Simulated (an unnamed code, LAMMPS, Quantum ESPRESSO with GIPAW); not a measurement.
# 29Si and 11B NMR of a model of borosilicate glass, part 4 of 4

LAMMPS, the unnamed code and Quantum ESPRESSO with GIPAW; PBE.

So far. Step 3 (Electric field gradients): Valence density in the ab plane at fractional z = 0.917, with atoms of Si and B and Na and O within 0.2 Å of it. It is the smooth field of the valence electrons, not physical close to the nuclei.

## (6) Sites, surroundings and shifts (continued)

Simulated spectrum: 29Si MAS at 30 kHz, 7.05 T (59.7 MHz), lines broadened by 4 ppm; rigid lattice, with dipolar and J couplings left out.

δ (ppm), intensity and a bar:
```
    -72.9       0.00 
    -74.3       0.00 
    -75.7       0.00 
    -77.1       0.01 
    -78.5       0.01 
    -79.9       0.01 
    -81.3       0.01 
    -82.7       0.02 #
    -84.1       0.03 #
    -85.5       0.06 ##
    -87.0       0.16 #####
    -88.4       0.38 ###########
    -89.8       0.61 ##################
    -91.2       0.76 #######################
    -92.6       0.84 #########################
    -94.0       0.84 #########################
    -95.4       0.90 ###########################
    -96.8       1.00 ##############################
    -96.9       1.00 ##############################
    -98.2       0.93 ############################
    -99.6       0.81 ########################
   -101.0       0.76 #######################
   -102.5       0.77 #######################
   -103.9       0.77 #######################
   -105.3       0.66 ####################
   -106.7       0.39 ############
   -108.1       0.16 #####
   -109.5       0.06 ##
   -110.9       0.03 #
   -112.3       0.02 #
   -113.7       0.01 
   -115.1       0.01 
   -116.6       0.01 
   -118.0       0.01 
   -119.4       0.00 
   -120.8       0.00 
   -122.1       0.00
```

Well-separated maxima, weaker and overlapping ones left out (ppm: height): -96.9: 1.00.

Simulated spectrum: 11B fast MAS, 23.5 T (321.1 MHz), central transition to second order, lines broadened by 0.6 ppm; rigid lattice, with dipolar and J couplings and satellite transitions left out.

δ (ppm), intensity and a bar:
```
     18.7       0.00 
     18.0       0.00 
     17.3       0.00 
     16.5       0.00 
     15.8       0.01 
     15.1       0.09 ###
     14.4       0.15 #####
     14.0       0.18 #####
     13.7       0.15 ####
     12.9       0.06 ##
     12.2       0.02 #
     11.5       0.00 
     10.8       0.00 
     10.0       0.00 
      9.3       0.00 
      8.6       0.00 
      7.9       0.00 
      7.2       0.00 
      6.4       0.00 
      5.7       0.00 
      5.0       0.00 
      4.3       0.00 
      3.6       0.00 
      2.8       0.00 
      2.1       0.00 
      1.4       0.00 
      0.7       0.00 
     -0.1       0.03 #
     -0.8       0.51 ###############
     -1.5       0.03 #
     -2.2       0.02 #
     -2.9       0.51 ###############
     -3.2       1.00 ##############################
     -3.7       0.29 #########
     -4.4       0.02 
     -5.1       0.01 
     -5.8       0.00 
     -6.5       0.00
```

Well-separated maxima, weaker and overlapping ones left out (ppm: height): 14.0: 0.18, -0.8: 0.51, -3.2: 1.00.

Simulated spectrum: 23Na fast MAS, 18.8 T (211.9 MHz), central transition to second order, lines broadened by 5 ppm; rigid lattice, with dipolar and J couplings and satellite transitions left out.

δ (ppm), intensity and a bar:
```
     33.2       0.00 
     30.2       0.00 
     27.1       0.00 
     24.1       0.00 
     21.1       0.00 
     18.1       0.01 
     15.0       0.01 
     12.0       0.05 #
      9.0       0.12 ####
      6.0       0.19 ######
      2.9       0.37 ###########
     -0.1       0.69 #####################
     -3.1       0.93 ############################
     -6.1       1.00 ##############################
     -6.4       1.00 ##############################
     -9.2       0.94 ############################
    -12.2       0.91 ###########################
    -15.2       0.87 ##########################
    -18.2       0.74 ######################
    -21.3       0.67 ####################
    -24.3       0.48 ##############
    -27.3       0.27 ########
    -30.3       0.17 #####
    -33.4       0.13 ####
    -36.4       0.11 ###
    -39.4       0.08 ##
    -42.4       0.04 #
    -45.5       0.02 #
    -48.5       0.01 
    -51.5       0.01 
    -54.5       0.00 
    -57.6       0.00 
    -60.6       0.00 
    -63.6       0.00 
    -66.6       0.00 
    -69.7       0.00 
    -72.4       0.00
```

Well-separated maxima, weaker and overlapping ones left out (ppm: height): -6.4: 1.00.

## (7) Beside measured glasses

The compositions differ from the model's, so these are comparisons of like units and no test of the model as a whole.

| nucleus | unit | quantity | model, mean | atoms | measured | in | source |
| --- | --- | --- | --- | --- | --- | --- | --- |
| 11B | B[3] | δ_iso | 15.6 ppm | 1 | 17.4 ppm | 0.124Na2O–0.124CaO–0.501B2O3–0.251SiO2 | “Improved Magnetization Transfers among Quadrupolar Nuclei in Two-Dimensional Homonuclear Correlation NMR Experiments Applied to Inorganic Network Structures” (2020; pmc:7024165) |
| 11B | B[3] | P_Q | 2.51 MHz | 1 | 2.66 MHz | 0.124Na2O–0.124CaO–0.501B2O3–0.251SiO2 | “Improved Magnetization Transfers among Quadrupolar Nuclei in Two-Dimensional Homonuclear Correlation NMR Experiments Applied to Inorganic Network Structures” (2020; pmc:7024165) |
| 11B | B[4] | δ_iso | -2.4 ppm | 3 | 0.4 ppm | 0.124Na2O–0.124CaO–0.501B2O3–0.251SiO2 | “Improved Magnetization Transfers among Quadrupolar Nuclei in Two-Dimensional Homonuclear Correlation NMR Experiments Applied to Inorganic Network Structures” (2020; pmc:7024165) |

## (8) Outcome

* non-bridging anions per network cation: 0.23
* share of four-coordinate boron: 3 of 4
* 29Si in Q3: 2 atoms, mean δ_iso -94.0 ppm
* 29Si in Q4: 7 atoms, mean δ_iso -98.5 ppm
* 11B, B with 3 neighbours: 1 atom, mean δ_iso 15.6 ppm, mean P_Q 2.51 MHz
* 11B, B with 4 neighbours: 3 atoms, mean δ_iso -2.4 ppm, mean P_Q 0.35 MHz
* 23Na, Na with 7 neighbours: 1 atom, mean δ_iso 10.7 ppm, mean P_Q 4.66 MHz
* 23Na, Na with 5 neighbours: 1 atom, mean δ_iso 4.0 ppm, mean P_Q 4.58 MHz
* 23Na, Na with 6 neighbours: 1 atom, mean δ_iso 0.6 ppm, mean P_Q 3.67 MHz
* 23Na, Na with 4 neighbours: 3 atoms, mean δ_iso -1.3 ppm, mean P_Q 5.46 MHz
* 17O, non-bridging B-O: 1 atom, mean δ_iso 95.8 ppm, mean P_Q 4.81 MHz
* 17O, bridging B-O-B: 1 atom, mean δ_iso 64.3 ppm, mean P_Q 7.28 MHz
* 17O, bridging B-O-Si: 12 atoms, mean δ_iso 62.9 ppm, mean P_Q 6.19 MHz
* 17O, bridging Si-O-Si: 11 atoms, mean δ_iso 49.2 ppm, mean P_Q 6.23 MHz
* 17O, non-bridging Si-O: 2 atoms, mean δ_iso 31.7 ppm, mean P_Q 3.65 MHz

In words: The 46 atoms fall into 13 classes of surroundings; 29Si covers δ_iso -105.4 to -89.5 ppm over Q3 and Q4. The mean 29Si shift falls with the number of bridging anions, by 4 ppm per bridge from Q3 to Q4, the order on which Qn assignments rest, though the sites also differ in their next neighbours, which move the shift too. Higher coordination shields B: the mean shift drops by 18 ppm for each further neighbour, judged on single atoms in some classes. Planar BO3 has the far larger coupling (P_Q 2.5 against 0.3 MHz), which broadens its line and pulls it towards the narrow BO4 line, the more so the weaker the magnet. The 23Na classes overlap, and bond length explains only part of their spread (correlation with the shift -0.36 over 6 atoms). Non-bridging oxygens have smaller couplings than bridging ones (mean P_Q 4.0 against 6.3 MHz), as their bonds to the modifiers are more ionic. Over the 7 sites of class Q4, δ_iso falls with the mean bridging angle, by 1.0 ppm for each degree (correlation -0.94; few points, so a rough guide). The cell shrank by 8.7 % in volume. Of the shifts compared, 11B in B[4] lies farthest from the measured value, by 2.8 ppm, and 11B in B[3] nearest, by 1.8 ppm. A cell this small, quenched at 10 K/ps, samples local units but gives no reliable shares of them. Strain and the lack of motion tend to raise the couplings of tetrahedral and modifier sites above measured ones. In tests on four oxide crystals this set-up gave field gradients 4 to 9 % above those of a second PAW code at oxygen, and 6 % below at Al in corundum. The response used a single k-point, (¼, ¼, ¼). In tests on three oxide cells of about 25 atoms that left errors of 1 to 3.5 ppm on Si and Al, under 1 ppm on B, Li and H and 5 to 12 ppm on O (r.m.s., against a shifted 2×2×2 mesh); other nuclei were not tested. Spans missed by up to 10 ppm on Si and Al and by tens of ppm on O, so none are given for anions.

Wall times in the study that this comes from, which may hold more runs than are used here (Na6Si9B4O27, 46 atoms), on shared hosts:

| program | run | level | k-mesh | cutoff | hardware | wall time |
| --- | --- | --- | --- | --- | --- | --- |
| unnamed code | cell relaxation | PBE | 2×2×2 | 420 eV | 4 threads of Arm Neoverse V1 | 6.1 min |
| unnamed code | SCF and fields at the nuclei | PBE | 2×2×2 | 420 eV | 4 threads of Arm Neoverse V1 | 35 s |

Each time is that of one step. Some steps read the files of earlier runs, which need not all be listed here.

[Banner, clock, file and message-heading lines were taken out of the pw.x and gipaw.x logs.]

[Logs are printed without paths, hosts, clocks, repeated set-up lines and the standing remarks that a program may print on its own settings, such as how far it seeks lower states.]

[Hosts, paths, dates, database ids (printed as entryN), source tags and the programs' standing remarks are cut or masked in the printed files.]

[Where a shifted k mesh is named, it is that of the shielding runs; field gradients and relaxations by the unnamed code can have run on the unshifted mesh.]

[This study's Quantum ESPRESSO runs used a patched development version (8.0dev).]
